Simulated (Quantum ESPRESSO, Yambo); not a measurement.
# How the form of the self-energy moves the gap of Cu2O (Cuprite), part 2 of 2

Wanted: the gap of Cu2O (Cuprite) under several approximations.

Quantum ESPRESSO 7.5 and Yambo 5.3.0; LDA and many-body steps on it, plane waves. Known limits of the many-body steps: not at the basis limit; d shell near the gap, gap tends to lie low; coarse k mesh.

So far. Step 2 (Empty states on the mesh, 4×4×4 mesh, 366 bands): On this mesh the gap is 0.508 eV. Step 4 (G0W0, Godby-Needs plasmon pole): The gap on the mesh goes from 0.51 eV to 1.36 eV, a correction of +0.85 eV.

The database entry behind the starting cell differs from later determinations by our own check (0.1 to 0.3 % short, probably kX units), so it need not match the best structure at ambient conditions.

In doubt: a PseudoDojo file used here is known to give poor structures and forces, which bears on pressures, cells, forces and phonons.

## (5) One-shot COHSEX

This step: one-shot COHSEX on LDA, plane waves, norm-conserving pseudopotentials.

File gw4.in:

```
HF_and_locXC
gw0
dyson
cohsex
em1s
rim_cut
RandQpts= 1000000
RandGvec= 1 RL
EXXRLvcs= 76 Ry
VXCRLvcs= 304 Ry
Chimod= "HARTREE"
% BndsRnXs
 1 | 175 |
%
NGsBlkXs= 10 Ry
% LongDrXs
 1 | 1 | 1 |
%
% GbndRnge
 1 | 175 |
%
DysSolver= "n"
ExtendOut
% QPkrange
 1 | 1 | 43 | 46 |
%
```

Run with:

```console
$ OMP_NUM_THREADS=1 mpirun -n 8 yambo -F gw4.in -J gw4 -C gw4 > gw4.log
```

The log of the run:

```text
 Yambo, version 5.3.0

 [02] CORE Variables Setup
 =========================

  [... cell, symmetries and grids as in the set-up ...]

  [02.05] Energies & Occupations
  ==============================

  [X] === General ===
  [X] Electronic Temperature                        :  0.000000  0.000000 [eV K]
  [X] Bosonic    Temperature                        :  0.000000  0.000000 [eV K]
  [X] Finite Temperature mode                       : no
  [X] El. density                                   :  0.11383E+25 [cm-3]
  [X] Fermi Level                                   :  10.91996 [eV]

  [X] === Gaps and Widths ===
  [X] Conduction Band Min                           :  0.507931 [eV]
  [X] Valence Band Max                              :  0.000000 [eV]
  [X] Filled Bands                                  :   44
  [X] Empty Bands                                   :    45   366
  [X] Direct Gap                                    :  0.507931 [eV]
  [X] Direct Gap localized at k                     :  1
  [X] Indirect Gap                                  :  0.507931 [eV]
  [X] Indirect Gap between kpts                     :  1  1
  [X] Last valence band width                       :  0.668997 [eV]
  [X] 1st conduction band width                     :  1.887473 [eV]

 [03] Transferred momenta grid and indexing
 ==========================================

 IBZ Q-points                                      :  10
 BZ  Q-points                                      :   64

 K/Q-points units:
 rlu = crystal or reduced units; cc = cartesian coordinates; iku = interal k-units

 Q [ 1]         [rlu]:  0.000000  0.000000  0.000000
 Q [ 2]         [rlu]:  0.000000  0.000000  0.250000
 Q [ 3]         [rlu]:  0.000000  0.000000 -0.500000
[...]
BZ energy Double Grid                            : no
  BZ energy DbGd points                            : 0
  BZ Q point size factor                           : -1.000000
  X Optical Averaged directions                    : none

 [07] Local Exchange-Correlation + Non-Local Fock
 ================================================

 [VXC] Plane waves :   46753
 [EXS] Plane waves :   5887

 QP @ state[ 1 ] K range:  1  1
 QP @ state[ 1 ] b range:   43   46

 [xc] Functional : Slater exchange(X)+Perdew & Wang(C)
 [xc] LIBXC used to calculate xc functional
  PP Number of Atomic Species                      :  2
  NLCC RL compoments                               :   46753
  PP Number of Atomic Species                      :  2
  NLCC RL compoments                               :   46753

 [xc] E_xc :  -76.19107 [Ha]
      E_xc :  -152.3821 [Ry]

  Local XC kind (lXC) : Slater exchange(X)+Perdew & Wang(C)
  Non-Local XC kind (nlXC) : Hartree-Fock

  Corrections @ K [1] :  [eV]
 <43|nlXC|43> = -35.18527 -0.28159E-17 <43|lXC|43> = -29.28834  0.10031E-15
 <44|nlXC|44> = -35.18525  0.47656E-18 <44|lXC|44> = -29.28834 -0.18882E-15
 <45|nlXC|45> = -25.55016  0.49108E-18 <45|lXC|45> = -27.93615  0.75527E-15
 <46|nlXC|46> = -6.565774  0.22951E-17 <46|lXC|46> = -10.40199  0.000000

 [08] Dyson equation: Newton solver
 ==================================

 [Newton] Sc step       :  0.100000 [eV]
 [Newton] Sc steps      :  1

  [08.01] G0W0 (COHSEX)
  =====================

  [  GW  ] Bands range     :    1   46

  QP @ state[ 1 ] K range:  1  1
  QP @ state[ 1 ] b range:   43   46

   Sc Empty Bands                                   : no
   Sc bands terminator                              : no
   Sx RL components                                 :   5887

   QP @ state[ 1 ] K range                          :  1  1
   QP @ state[ 1 ] b range                          :   43   46
   GF WF`s kind                                     : Slater exchange(X)+Perdew & Wang(C)
   Xs energies kind                                 : Slater exchange(X)+Perdew & Wang(C)
   Xs WF`s kind                                     : Slater exchange(X)+Perdew & Wang(C)

 [11] Game Over & Game summary
```

Numbers from this step:

| Property | Result |
| --- | --- |
| quasiparticle gap on the points computed | 1.712 eV |
| starting gap on the mesh | 0.5079 eV |
| k of the valence top | 0, 0, 0 |
| k of the conduction bottom | 0, 0, 0 |
| least direct quasiparticle gap on the computed points | 1.712 eV |
| Z at the valence top | 1 |
| Z at the conduction bottom | 1 |

Against G0W0 in Yambo (4×4×4 mesh, 175 bands, screening to 136.1 eV, Godby-Needs plasmon pole), the gap moves by +0.353 eV.

## (6) One-shot Hartree-Fock

This step: one-shot Hartree-Fock on LDA, plane waves, norm-conserving pseudopotentials.

File gw5.in:

```
HF_and_locXC
rim_cut
RandQpts= 1000000
RandGvec= 1 RL
EXXRLvcs= 76 Ry
VXCRLvcs= 304 Ry
% QPkrange
 1 | 1 | 43 | 46 |
%
```

Run with:

```console
$ OMP_NUM_THREADS=1 mpirun -n 8 yambo -F gw5.in -J gw5 -C gw5 > gw5.log
```

The log of the run:

```text
 Yambo, version 5.3.0

 [02] CORE Variables Setup
 =========================

  [... cell, symmetries and grids as in the set-up ...]

  [02.05] Energies & Occupations
  ==============================

  [X] === General ===
  [X] Electronic Temperature                        :  0.000000  0.000000 [eV K]
  [X] Bosonic    Temperature                        :  0.000000  0.000000 [eV K]
  [X] Finite Temperature mode                       : no
  [X] El. density                                   :  0.11383E+25 [cm-3]
[...]
NLCC RL compoments                               :   46753
  PP Number of Atomic Species                      :  2
  NLCC RL compoments                               :   46753

 [xc] E_xc :  -76.19107 [Ha]
      E_xc :  -152.3821 [Ry]

  Local XC kind (lXC) : Slater exchange(X)+Perdew & Wang(C)
  Non-Local XC kind (nlXC) : Hartree-Fock

  Corrections @ K [1] :  [eV]
 <43|nlXC|43> = -35.18527 -0.28159E-17 <43|lXC|43> = -29.28834  0.10031E-15
 <44|nlXC|44> = -35.18525  0.47656E-18 <44|lXC|44> = -29.28834 -0.18882E-15
 <45|nlXC|45> = -25.55016  0.49108E-18 <45|lXC|45> = -27.93615  0.75527E-15
 <46|nlXC|46> = -6.565774  0.22951E-17 <46|lXC|46> = -10.40199  0.000000

 [08] Game Over & Game summary
```

Numbers from this step:

| Quantity | Value |
| --- | --- |
| quasiparticle gap on the mesh | 8.791 eV |
| starting gap on the mesh | 0.5079 eV |
| k of the valence top | 0, 0, 0 |
| k of the conduction bottom | 0, 0, 0 |
| least direct quasiparticle gap on the computed points | 8.791 eV |

Against G0W0 in Yambo (4×4×4 mesh, 175 bands, screening to 136.1 eV, Godby-Needs plasmon pole), the gap moves by +7.432 eV.

## (7) Side by side

```csv
run,mesh,bands,screening cutoff (eV),DFT gap (eV),gap on the mesh (eV),direct (eV)
"G0W0, Godby-Needs plasmon pole",4×4×4,175,136.1,0.508,1.359,1.359
one-shot COHSEX,4×4×4,175,136.1,0.508,1.712,1.712
one-shot Hartree-Fock,4×4×4,-,-,0.508,8.791,8.791
```

## (8) Outcome

```
G0W0, Godby-Needs plasmon pole : 1.359 eV
one-shot COHSEX                : 1.712 eV
one-shot Hartree-Fock          : 8.791 eV
known limits                   : not at the basis limit; d shell near the gap, gap tends to lie low; coarse k mesh
```

One-shot COHSEX: +0.353 eV against G0W0, Godby-Needs plasmon pole. One-shot Hartree-Fock: +7.432 eV against G0W0, Godby-Needs plasmon pole. Bare exchange alone opens the gap to 8.79 eV; against G0W0, correlation takes back 7.43 eV. Static COHSEX lies above G0W0: it lacks the factor Z and overstates the Coulomb hole of the filled states. Bands and cutoff are finite, so the gap is not at the basis limit. The miss can reach some tenths of an eV and take either sign; the mesh is an error of its own. The 4×4×4 mesh is coarse for this cell, which bears on the long-range parts of exchange and screening. A d shell, filled or nearly so, lies near the gap. One-shot GW converges very slowly in bands there, not always from below, and on a semilocal start the gap tends to come out low; starts rich in exact exchange can overshoot instead.

[Paths, hosts, dates, memory and timing lines, banners, echoed tables and standing remarks are left out of the program output.]

[Logs are printed without paths, hosts, clocks, repeated set-up lines and the standing remarks that a program may print on its own settings, such as how far it seeks lower states.]

[Runs of the session that timed out or met a known fault of the program may be left out.]

[Hosts, paths, dates, database ids (printed as entryN), source tags and the programs' standing remarks are cut or masked in the printed files.]
